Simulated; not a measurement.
**P_Al in AlP (F-43m), charge +1**

One charge state (+1) of a antisite in AlP (F-43m), run in a cell of 64 host atoms with 1 Al taken out and 1 P put in.

Main program and level: unnamed code; plane-wave PAW DFT, LDA; relaxation and single points of a defect supercell at fixed charge in a uniform background.

**1. The starting structure**

The cell holds 64 atoms: 31 Al and 33 P. Cell: a = 10.868 Å, b = 10.868 Å, c = 10.868 Å, α = 90.0°, β = 90.0°, γ = 90.0°. It derives from AlP (space group F-43m). Nearest the centre at fractional (0.500, 0.500, 0.500): P57 at 0.00 Å, P8 at 2.35 Å, P46 at 2.35 Å, P31 at 2.35 Å, P53 at 2.35 Å, Al58 at 3.84 Å, Al60 at 3.84 Å, Al59 at 3.84 Å. The cell carries charge +1.

As a file:

```xyz
64
Lattice="10.8676 0.0000 0.0000 0.0000 0.0000 -10.8676 0.0000 10.8676 0.0000" Properties=species:S:1:pos:R:3 pbc="T T T"
Al    0.0000    0.0000    0.0000
Al    0.0000    2.7169   -2.7169
Al    2.7169    2.7169    0.0000
Al    2.7169    0.0000   -2.7169
P     1.3585    4.0754   -1.3585
P     1.3585    1.3585   -4.0754
P     4.0754    1.3585   -1.3585
P     4.0754    4.0754   -4.0754
Al    0.0000    5.4338    0.0000
Al    0.0000    8.1507   -2.7169
Al    2.7169    8.1507    0.0000
Al    2.7169    5.4338   -2.7169
P     1.3585    9.5092   -1.3585
P     1.3585    6.7923   -4.0754
P     4.0754    6.7923   -1.3585
P     4.0754    9.5092   -4.0754
Al    0.0000    0.0000   -5.4338
Al    0.0000    2.7169   -8.1507
Al    2.7169    2.7169   -5.4338
Al    2.7169    0.0000   -8.1507
P     1.3585    4.0754   -6.7923
P     1.3585    1.3585   -9.5092
P     4.0754    1.3585   -6.7923
P     4.0754    4.0754   -9.5092
Al    0.0000    5.4338   -5.4338
Al    0.0000    8.1507   -8.1507
Al    2.7169    8.1507   -5.4338
Al    2.7169    5.4338   -8.1507
P     1.3585    9.5092   -6.7923
P     1.3585    6.7923   -9.5092
P     4.0754    6.7923   -6.7923
P     4.0754    9.5092   -9.5092
Al    5.4338    0.0000    0.0000
Al    5.4338    2.7169   -2.7169
Al    8.1507    2.7169    0.0000
Al    8.1507    0.0000   -2.7169
P     6.7923    4.0754   -1.3585
P     6.7923    1.3585   -4.0754
P     9.5092    1.3585   -1.3585
P     9.5092    4.0754   -4.0754
Al    5.4338    5.4338    0.0000
Al    5.4338    8.1507   -2.7169
Al    8.1507    8.1507    0.0000
Al    8.1507    5.4338   -2.7169
P     6.7923    9.5092   -1.3585
P     6.7923    6.7923   -4.0754
P     9.5092    6.7923   -1.3585
P     9.5092    9.5092   -4.0754
Al    5.4338    0.0000   -5.4338
Al    5.4338    2.7169   -8.1507
Al    8.1507    2.7169   -5.4338
Al    8.1507    0.0000   -8.1507
P     6.7923    4.0754   -6.7923
P     6.7923    1.3585   -9.5092
P     9.5092    1.3585   -6.7923
P     9.5092    4.0754   -9.5092
P     5.4338    5.4338   -5.4338
Al    5.4338    8.1507   -8.1507
Al    8.1507    8.1507   -5.4338
Al    8.1507    5.4338   -8.1507
P     6.7923    9.5092   -6.7923
P     6.7923    6.7923   -9.5092
P     9.5092    6.7923   -6.7923
P     9.5092    9.5092   -9.5092
```

The host's dielectric constants go in as inputs: 8.31 for the electrons alone, 10.54 with the ions, computed on the host (DFPT, PBEsol, on the r2SCAN cell), and a cell off the functional's own equilibrium shifts the ionic part.

The cell's shortest repeat is 10.9 Å.

The run is spin-polarised, with the moment locked to 1 μB.

**2. Relaxation, LDA**

Each atom starts 0.05 Å or so off its site in a random direction: a symmetric start keeps its symmetry, and would miss off-centre moves and Jahn–Teller distortions. Forces are taken at the zone centre alone. The cell holds 1 electron fewer than the neutral one, with a uniform background that keeps it neutral on the whole. The electron count is odd, so at least one spin is unpaired; this run locks the moment at 1 μB.

qp1_M1.relax_smeared/input.yaml reads:

```yaml
crystal:
  lattice:
    - [5.43381788, 0.0, 0.0]
    - [0.0, 0.0, -5.43381788]
    - [0.0, 5.43381788, 0.0]
  atoms:
    - { symbol: Al, position: [0.0, 0.0, 0.0] }
    - { symbol: Al, position: [0.0, 0.5, 0.5] }
    - { symbol: Al, position: [0.5, 0.0, 0.5] }
    - { symbol: Al, position: [0.5, 0.5, 0.0] }
    - { symbol: P, position: [0.25, 0.25, 0.75] }
    - { symbol: P, position: [0.25, 0.75, 0.25] }
    - { symbol: P, position: [0.75, 0.25, 0.25] }
    - { symbol: P, position: [0.75, 0.75, 0.75] }
  supercell: [2, 2, 2]
  defects: [{ substitution: { at: 56, symbol: P } }]
total_charge: 1
basis:
  ecutwfc: 420
  xc_grid: 2
hamiltonian:
  xc: lda
kpoints:
  mp_grid: { grid: [1, 1, 1] }
magnetization:
  spin_polarized: true
  initial_magnetization: 1
  spin_locking: { lock_magnetization: hard }
scf:
  occupations: { method: fermi_dirac, width: 0.01 }
  max_iter: 60
output:
  forces: true
  charged_corrections: { epsilon: 8.31, static_epsilon: 10.54 }
relax:
  f_tol: 0.01
  max_steps: 80
  random_displacement: { amplitude: 0.05, seed: 7520 }
checkpoint:
  write: "../qp1_M1.relax_smeared.run"
  compress: false
  write_wavefunctions: true
  write_every: 100000
```

The run is started by

```bash
$ dft run input.yaml --threads 4 --pin off --max-ram 9420MiB --backend cpu --events-out ev --progress --plain --runs-dir out
```

Numbers of over 12 decimals in the logs are rounded to 6 here.

The program printed:

```text
[... repeated set-up lines and file paths are left out, and long positions are rounded to six places ...]
Engine: dft, aarch64-unknown-linux-gnu
Pseudopotentials: kind: paw
Pseudopotential: Al, paw, valence charge 3, recommended cutoff 420 eV (normal), Al.paw
Pseudopotential: P, paw, valence charge 5, recommended cutoff 420 eV (normal), P.paw
Functional definition: SPW92
  exchange = slater_x
  correlation = pw_c
Crystal: 64 atoms, lattice volume = 1283.528 Å³
Basis set: ecut = 420 eV, 25173 PW (Γ), exchange–correlation on 150×150×150 points (8 copies of the dense FFT grid, shifted against one another)
Bands: 193, of which v1, the nominal top of the filled ones, is band 129 counted from 1 (128 counted from 0)
Symmetry: 1 space group operations
k-points: 1
Non-local potential: Al, projectors of the file, l = 0: 2, l = 1: 2, l = 2: 1
Non-local potential: P, projectors of the file, l = 0: 2, l = 1: 2, l = 2: 2
PAW form: soft (Blöchl's): semilocal exchange-correlation on the pseudo side does not see the compensation charge
PAW frozen core: Al, regenerated for the run's functional, and the local potential with it (the file was generated under x = pbe(κ = 0.804, μ = 0.219515), c = pbe(β = 0.066725))
PAW frozen core: P, regenerated for the run's functional, and the local potential with it (the file was generated under x = pbe(κ = 0.804, μ = 0.219515), c = pbe(β = 0.066725))
PAW one-centre angular grid: Al, 110 points (default); XC on 64 Gauss nodes
PAW one-centre angular grid: P, 110 points (default); XC on 64 Gauss nodes
Initial density: superposition of atomic densities (chi_scale 0.1, normalization cell)
Starting moments: Σ|m| = 1 μB on 64 of 64 sites
Initial wavefunctions: pseudopotential atomic-orbital guess
Functional: x = slater, c = lda
SCF iter   1: F=—  HF=-39909.892805 eV  |F-HF|=—  |Δ(HF+E_count)|=         —  Δρ=2.54e-2 (↑2.49e-2 ↓2.54e-2)  dr2=4.80e1  dr2_m=2.12e-2  M=1.000 μB ∫|m|=1.002 μB  β_m=0.30  ethr=3.10e-3  ⟨swp⟩=9.0  Hψ=2134  notcnv=0  defer=67
preconditioner: auto → Resta (q_TF=auto, 2.087 Å⁻¹)  ε∞=4.5  [insulator: Δε(μ)=0.474 eV  Ē_g=8.892 eV  σ=0.010 eV  W_gap=1.00  n_scr=202 (ndim 8)  ℏωp=16.6 eV  f_vac=0.000  D(μ)=0.00/eV (n_scr^D=0)  ε∞_Penn≈4.5]
spin=Collinear: Resta preconditioning applied to the charge; magnetization (m = ρ↑ − ρ↓) channel mixes plain (no charge-response kernel on spin).
SCF iter   2: F=—  HF=-39900.335008 eV  |F-HF|=—  |Δ(HF+E_count)|=    9.56e0  Δρ=1.76e-2 (↑1.73e-2 ↓1.76e-2)  dr2=2.10e1  dr2_m=1.15e-2  M=1.000 μB ∫|m|=1.006 μB  β_m=0.59  ethr=3.10e-3  ⟨swp⟩=2.0  Hψ=648  notcnv=0  defer=116
SCF iter   3: F=—  HF=-39893.378709 eV  |F-HF|=—  |Δ(HF+E_count)|=    6.96e0  Δρ=3.01e-3 (↑2.98e-3 ↓3.01e-3)  dr2=4.41e-1  dr2_m=2.14e-4  M=1.000 μB ∫|m|=1.040 μB  β_m=0.72  ethr=3.10e-3  ⟨swp⟩=3.5  Hψ=553  notcnv=0  defer=116
SCF iter   4: F=—  HF=-39893.284706 eV  |F-HF|=—  |Δ(HF+E_count)|=   9.40e-2  Δρ=5.58e-4 (↑5.54e-4 ↓5.58e-4)  dr2=2.54e-2  dr2_m=2.67e-6  M=1.000 μB ∫|m|=1.049 μB  β_m=0.76  ethr=1.72e-4  ⟨swp⟩=2.5  Hψ=609  notcnv=0  defer=116
SCF iter   5: F=—  HF=-39893.288505 eV  |F-HF|=—  |Δ(HF+E_count)|=   3.80e-3  Δρ=2.27e-4 (↑2.27e-4 ↓2.26e-4)  dr2=2.29e-3  dr2_m=6.79e-7  M=1.000 μB ∫|m|=1.052 μB  β_m=0.88  ethr=9.90e-6  ⟨swp⟩=3.0  Hψ=553  notcnv=0  defer=116
SCF iter   6: F=—  HF=-39893.288701 eV  |F-HF|=—  |Δ(HF+E_count)|=   1.96e-4  Δρ=3.05e-5 (↑3.05e-5 ↓3.03e-5)  dr2=1.31e-4  dr2_m=1.43e-7  M=1.000 μB ∫|m|=1.052 μB  β_m=0.90  ethr=8.91e-7  ⟨swp⟩=2.5  Hψ=426  notcnv=0  defer=116
SCF iter   7: F=—  HF=-39893.288703 eV  |F-HF|=—  |Δ(HF+E_count)|=   1.54e-6  Δρ=1.06e-5 (↑1.06e-5 ↓9.87e-6)  dr2=1.43e-5  dr2_m=3.26e-8  M=1.000 μB ∫|m|=1.052 μB  β_m=0.84  ethr=5.08e-8  ⟨swp⟩=2.0  Hψ=527  notcnv=0  defer=116
SCF iter   8: F=-39893.288700 eV  HF=-39893.288701 eV  |F-HF|=4.75e-7  |Δ(HF+E_count)|=   2.06e-6  Δρ=3.59e-6 (↑3.59e-6 ↓3.37e-6)  dr2=1.04e-6  dr2_m=2.49e-9  M=1.000 μB ∫|m|=1.052 μB  ethr=9.73e-10  ⟨swp⟩=5.0  Hψ=1198  notcnv=0
SCF 1 converged in 8 iterations: F = -39893.288700 eV  dr2 = 1.04e-6
  greatest PAW one-centre occupation: 0.864 electrons in one spin orbital (limit 2), on the P atom at site 56 (counted from 0), in its partial waves of l = 0
relax step   1: F+E_penalty+E_count = -39893.28870034 eV  Δ(F+E_penalty+E_count) = +0.000e0 eV  max|allowed force component| = 1.025e0 eV/Å  Δτ_max = 0.0000 Å  (8 SCF iters, dr2 threshold 2.50e-6 eV, accepted)
[... the SCF cycles and remarks between the steps are left out from here to the last step ...]
relax step   2: F+E_penalty+E_count = -39894.24153881 eV  Δ(F+E_penalty+E_count) = -9.528e-1 eV  max|allowed force component| = 4.216e-1 eV/Å  Δτ_max = 0.0659 Å  (6 SCF iters, dr2 threshold 6.57e-5 eV, accepted)
relax step   3: F+E_penalty+E_count = -39894.39171712 eV  Δ(F+E_penalty+E_count) = -1.502e-1 eV  max|allowed force component| = 2.339e-2 eV/Å  Δτ_max = 0.0581 Å  (5 SCF iters, dr2 threshold 1.11e-5 eV, accepted)
SCF iter   1: F=—  HF=-39894.392825 eV  |F-HF|=—  |Δ(HF+E_count)|=         —  Δρ=8.20e-5 (↑8.16e-5 ↓8.20e-5)  dr2=3.53e-4  dr2_m=2.63e-6  M=1.000 μB ∫|m|=1.053 μB  β_m=0.30  ethr=2.39e-6  ⟨swp⟩=5.0  Hψ=912  notcnv=0  defer=116
SCF iter   2: F=—  HF=-39894.392780 eV  |F-HF|=—  |Δ(HF+E_count)|=   4.50e-5  Δρ=5.97e-5 (↑5.92e-5 ↓5.97e-5)  dr2=1.78e-4  dr2_m=1.29e-6  M=1.000 μB ∫|m|=1.053 μB  β_m=0.65  ethr=1.37e-7  ⟨swp⟩=2.0  Hψ=584  notcnv=0  defer=116
SCF iter   3: F=—  HF=-39894.392722 eV  |F-HF|=—  |Δ(HF+E_count)|=   5.81e-5  Δρ=6.93e-6 (↑6.93e-6 ↓6.69e-6)  dr2=3.04e-6  dr2_m=1.44e-8  M=1.000 μB ∫|m|=1.053 μB  β_m=0.76  ethr=6.91e-8  ⟨swp⟩=2.5  Hψ=471  notcnv=0  defer=116
SCF iter   4: F=—  HF=-39894.392129 eV  |F-HF|=—  |Δ(HF+E_count)|=   5.93e-4  Δρ=2.10e-6 (↑2.00e-6 ↓2.10e-6)  dr2=3.41e-7  dr2_m=1.43e-9  M=1.000 μB ∫|m|=1.053 μB  β_m=0.77  ethr=1.18e-9  ⟨swp⟩=2.5  Hψ=528  notcnv=0  defer=116
SCF iter   5: F=-39894.392129 eV  HF=-39894.392129 eV  |F-HF|=5.98e-9  |Δ(HF+E_count)|=   4.19e-8  Δρ=4.97e-7 (↑4.97e-7 ↓4.81e-7)  dr2=2.09e-8  dr2_m=7.10e-11  M=1.000 μB ∫|m|=1.053 μB  ethr=3.89e-11  ⟨swp⟩=5.0  Hψ=1144  notcnv=0
SCF 4 converged in 5 iterations: F = -39894.392129 eV  dr2 = 2.09e-8
relax step   4: F+E_penalty+E_count = -39894.39212898 eV  Δ(F+E_penalty+E_count) = -4.119e-4 eV  max|allowed force component| = 3.615e-3 eV/Å  Δτ_max = 0.0045 Å  (5 SCF iters, accepted)
NSCF: frozen V_eff on 1 k-points
the band table was solved once a step of the walk had ended and its energy, with any forces and stress, was formed, with the checks that follow a solve (2507 applications of the Hamiltonian). They found nothing against the state; [...]
SCF converged after 5 iterations
Magnetization: 1.0000 μB (129.0000 up, 128.0000 down)
Absolute magnetization: 1.0551 μB (∫|ρ↑−ρ↓|, with the PAW one-centre terms)
Spin contamination: 0.0005 ħ² per cell (⟨S²⟩ above its minimum at these occupations)
Per-site moments (μB) at R_I (Å): [(7.795426012977602e-5, 0.970588), (0.000186651, 0.969698), (0.000187063, 0.969735), [... 61 left out ...]
Free energy (F): -39894.392129 eV
Harris-Foulkes:  -39894.392129 eV  (|F-HF|=5.98e-9)
Internal energy: -39894.392129 eV  (E = F + TS)
E sigma→0 (E₀):  -39894.392129 eV
Fermi energy:    6.003052 (↑ 6.139195, ↓ 5.568916) eV
--- Per-component energies (eV) ---
  E_band       = 132.521724
  E_kinetic    = 3069.803501
  E_local      = -2767.012584  (includes V_loc(G=0)·N_el)
  E_nonlocal   = 1513.583638
  E_hartree    = 820.774609
  E_xc         = -3242.946074
  E_vxc        = -2922.683865  (∫ρ·V_xc dr)
  E_paw        = -31570.293055  (= ΣΔE_a)
  E_vpaw       = -402.718242  (= ΣTr[D̂ρ^β])
  E_aug_tail   = -0.000014  (compensation charges beyond the density's cutoff)
  E_ewald      = -7723.901962
  E_core_change = 5.599812  (= ΣΔE_core)
  E_smearing   = -0.000000  (= −TS)
  E_closure    = 0.000000  (closes the sum)
  E_deformation_potential = 12.281247  (in the stress; not in F)
  Σ components = -39894.392129   (vs F -39894.392129, Δ=0.00e0)
--- Forces (eV/Å), atoms counted from 1 ---
  atom   1  Al     0.00009705    -0.00051367    -0.00008770
  atom   2  Al    -0.00022879     0.00002290     0.00085130
  [... 5 atoms left out ...]
  atom   8  P     -0.00166693     0.00110417    -0.00113826
  [... 3 atoms left out ...]
  atom  12  Al    -0.00058348    -0.00112003     0.00014585
  [... 6 atoms left out ...]
  atom  19  Al     0.00011212     0.00021302     0.00084207
  [... 7 atoms left out ...]
  atom  27  Al    -0.00146316     0.00076267     0.00247838
  [... 3 atoms left out ...]
  atom  31  P      0.00361449    -0.00177018     0.00101046
  [... 10 atoms left out ...]
  atom  42  Al     0.00132999     0.00022455     0.00009370
  [... 1 atom left out ...]
  atom  44  Al     0.00110822     0.00074433     0.00076982
  [... 1 atom left out ...]
  atom  46  P     -0.00268652     0.00133945    -0.00275359
  [... 6 atoms left out ...]
  atom  53  P     -0.00051569     0.00046019    -0.00178352
  [... 3 atoms left out ...]
  atom  57  P      0.00093918    -0.00002072     0.00059182
  [... 7 atoms left out ...]
  max |Σ_I F_I| component: 1.47e-5 eV/Å
--- Charged-cell corrections in eV (Makov–Payne, q = +1.000 e, ε = 10.540) ---
  F (periodic)     = -39894.392129  (uncorrected; the corrections below are reported, never added to it)
  E_corr1          = +0.178341  (monopole, q²α_M/2εL)
  F Makov-Payne    = -39894.213788  (F + E_corr1; no measured alignment; for a localised charge, not one spread in a band: unchecked)
  no potential alignment in this run, which stands beside a crystal: run the host's input off dft write-host-input, and read the two finished runs by dft place-levels (neither reads a slab, a wire or a sheet, whose cell leaves a vacuum)
--- Band table (eV) ---
  k-point 0 ↑: bands = ["-7.9884", "-6.3431", "-5.7286", "-5.7283", [... 185 left out ...] "10.9174", "10.9180", "10.9183", "11.0415"]
  k-point 0 ↓: bands = ["-7.8681", "-6.3339", "-5.6891", "-5.6890", [... 185 left out ...] "10.9397", "10.9404", "10.9406", "11.0530"]
--- Relaxed structure (4 steps of the walk, 4 accepted, 0 SCFs on fresh bases) ---
  F+E_penalty+E_count = -39894.39212898 eV   max|allowed force component| = 3.615e-3 eV/Å
  atoms:
    - { symbol: Al, position: [-7.93227283211723e-5, 2.761230622093344e-5, 0.000236] }
    - { symbol: Al, position: [0.000510, 0.249772, 0.249956] }
    [... 5 atoms left out ...]
    - { symbol: P, position: [0.378234, 0.378271, 0.378476] }
    [... 3 atoms left out ...]
    - { symbol: Al, position: [0.249951, 0.250013, 0.503046] }
    [... 6 atoms left out ...]
    - { symbol: Al, position: [0.249923, 0.502831, 0.250225] }
    [... 7 atoms left out ...]
    - { symbol: Al, position: [0.249882, 0.497300, 0.750272] }
    [... 3 atoms left out ...]
    - { symbol: P, position: [0.378084, 0.621866, 0.622062] }
    [... 10 atoms left out ...]
    - { symbol: Al, position: [0.497132, 0.249998, 0.750247] }
    [... 1 atom left out ...]
    - { symbol: Al, position: [0.749949, 0.250001, 0.497405] }
    [... 1 atom left out ...]
    - { symbol: P, position: [0.621721, 0.378224, 0.621968] }
    [... 6 atoms left out ...]
    - { symbol: P, position: [0.621684, 0.621750, 0.378462] }
    [... 3 atoms left out ...]
    - { symbol: P, position: [0.499911, 0.500048, 0.500270] }
    [... 7 atoms left out ...]
```

It took 45 s on 4 threads of Arm Neoverse V1, shared host; peak memory 1.6 GiB; 2.9 min of CPU time.

The steps of the relaxation:

| step | energy less that of the first step (eV) | largest force component (eV/Å) |
| --- | --- | --- |
| 1 | 0.0000 | 1.0249 |
| 2 | -0.9528 | 0.4216 |
| 3 | -1.1030 | 0.0234 |
| 4 | -1.1034 | 0.0036 |

The atoms that moved most (Å, from the sites as typed, ahead of the random displacement, the mean shift of all atoms taken out):

| atom | dx | dy | dz | length |
| --- | --- | --- | --- | --- |
| P8 | 0.036 | 0.035 | -0.035 | 0.061 |
| P53 | -0.035 | 0.035 | 0.036 | 0.061 |
| P46 | -0.035 | -0.036 | -0.035 | 0.061 |
| P31 | 0.034 | -0.034 | 0.034 | 0.060 |
| Al34 | 0.031 | 0.000 | 0.000 | 0.031 |
| Al44 | 0.000 | -0.031 | 0.000 | 0.031 |
| Al12 | 0.000 | 0.031 | 0.000 | 0.031 |
| Al42 | -0.030 | 0.000 | 0.000 | 0.030 |

The largest force component ends at 0.0036 eV/Å, within the tolerance of 0.01 eV/Å. The energy fell by 1.10 eV, counted from the randomly displaced start.

Neighbours of P57 at the end:

```
atom  distance (Å)
  P8         2.292
 P53         2.292
 P46         2.292
 P31         2.293
Al12         3.842
Al42         3.843
Al27         3.843
Al59         3.843
Al19         3.843
Al60         3.843
Al58         3.843
Al50         3.843
Al28         3.843
Al44         3.843
Al34         3.843
Al51         3.843
```

(Part 1 of 2 ends here.)

[Logs are printed without paths, hosts, clocks, repeated set-up lines and the standing remarks that a program may print on its own settings, such as how far it seeks lower states.]

[Hosts, paths, dates, database ids (printed as entryN), source tags and the programs' standing remarks are cut or masked in the printed files.]

[A defect's name tells the site on which it was built; relaxed atoms can leave that site.]

[For some hosts the program warned that the k-mesh of the response run may be too coarse for force constants and the static dielectric constant; such warnings are not shown here.]
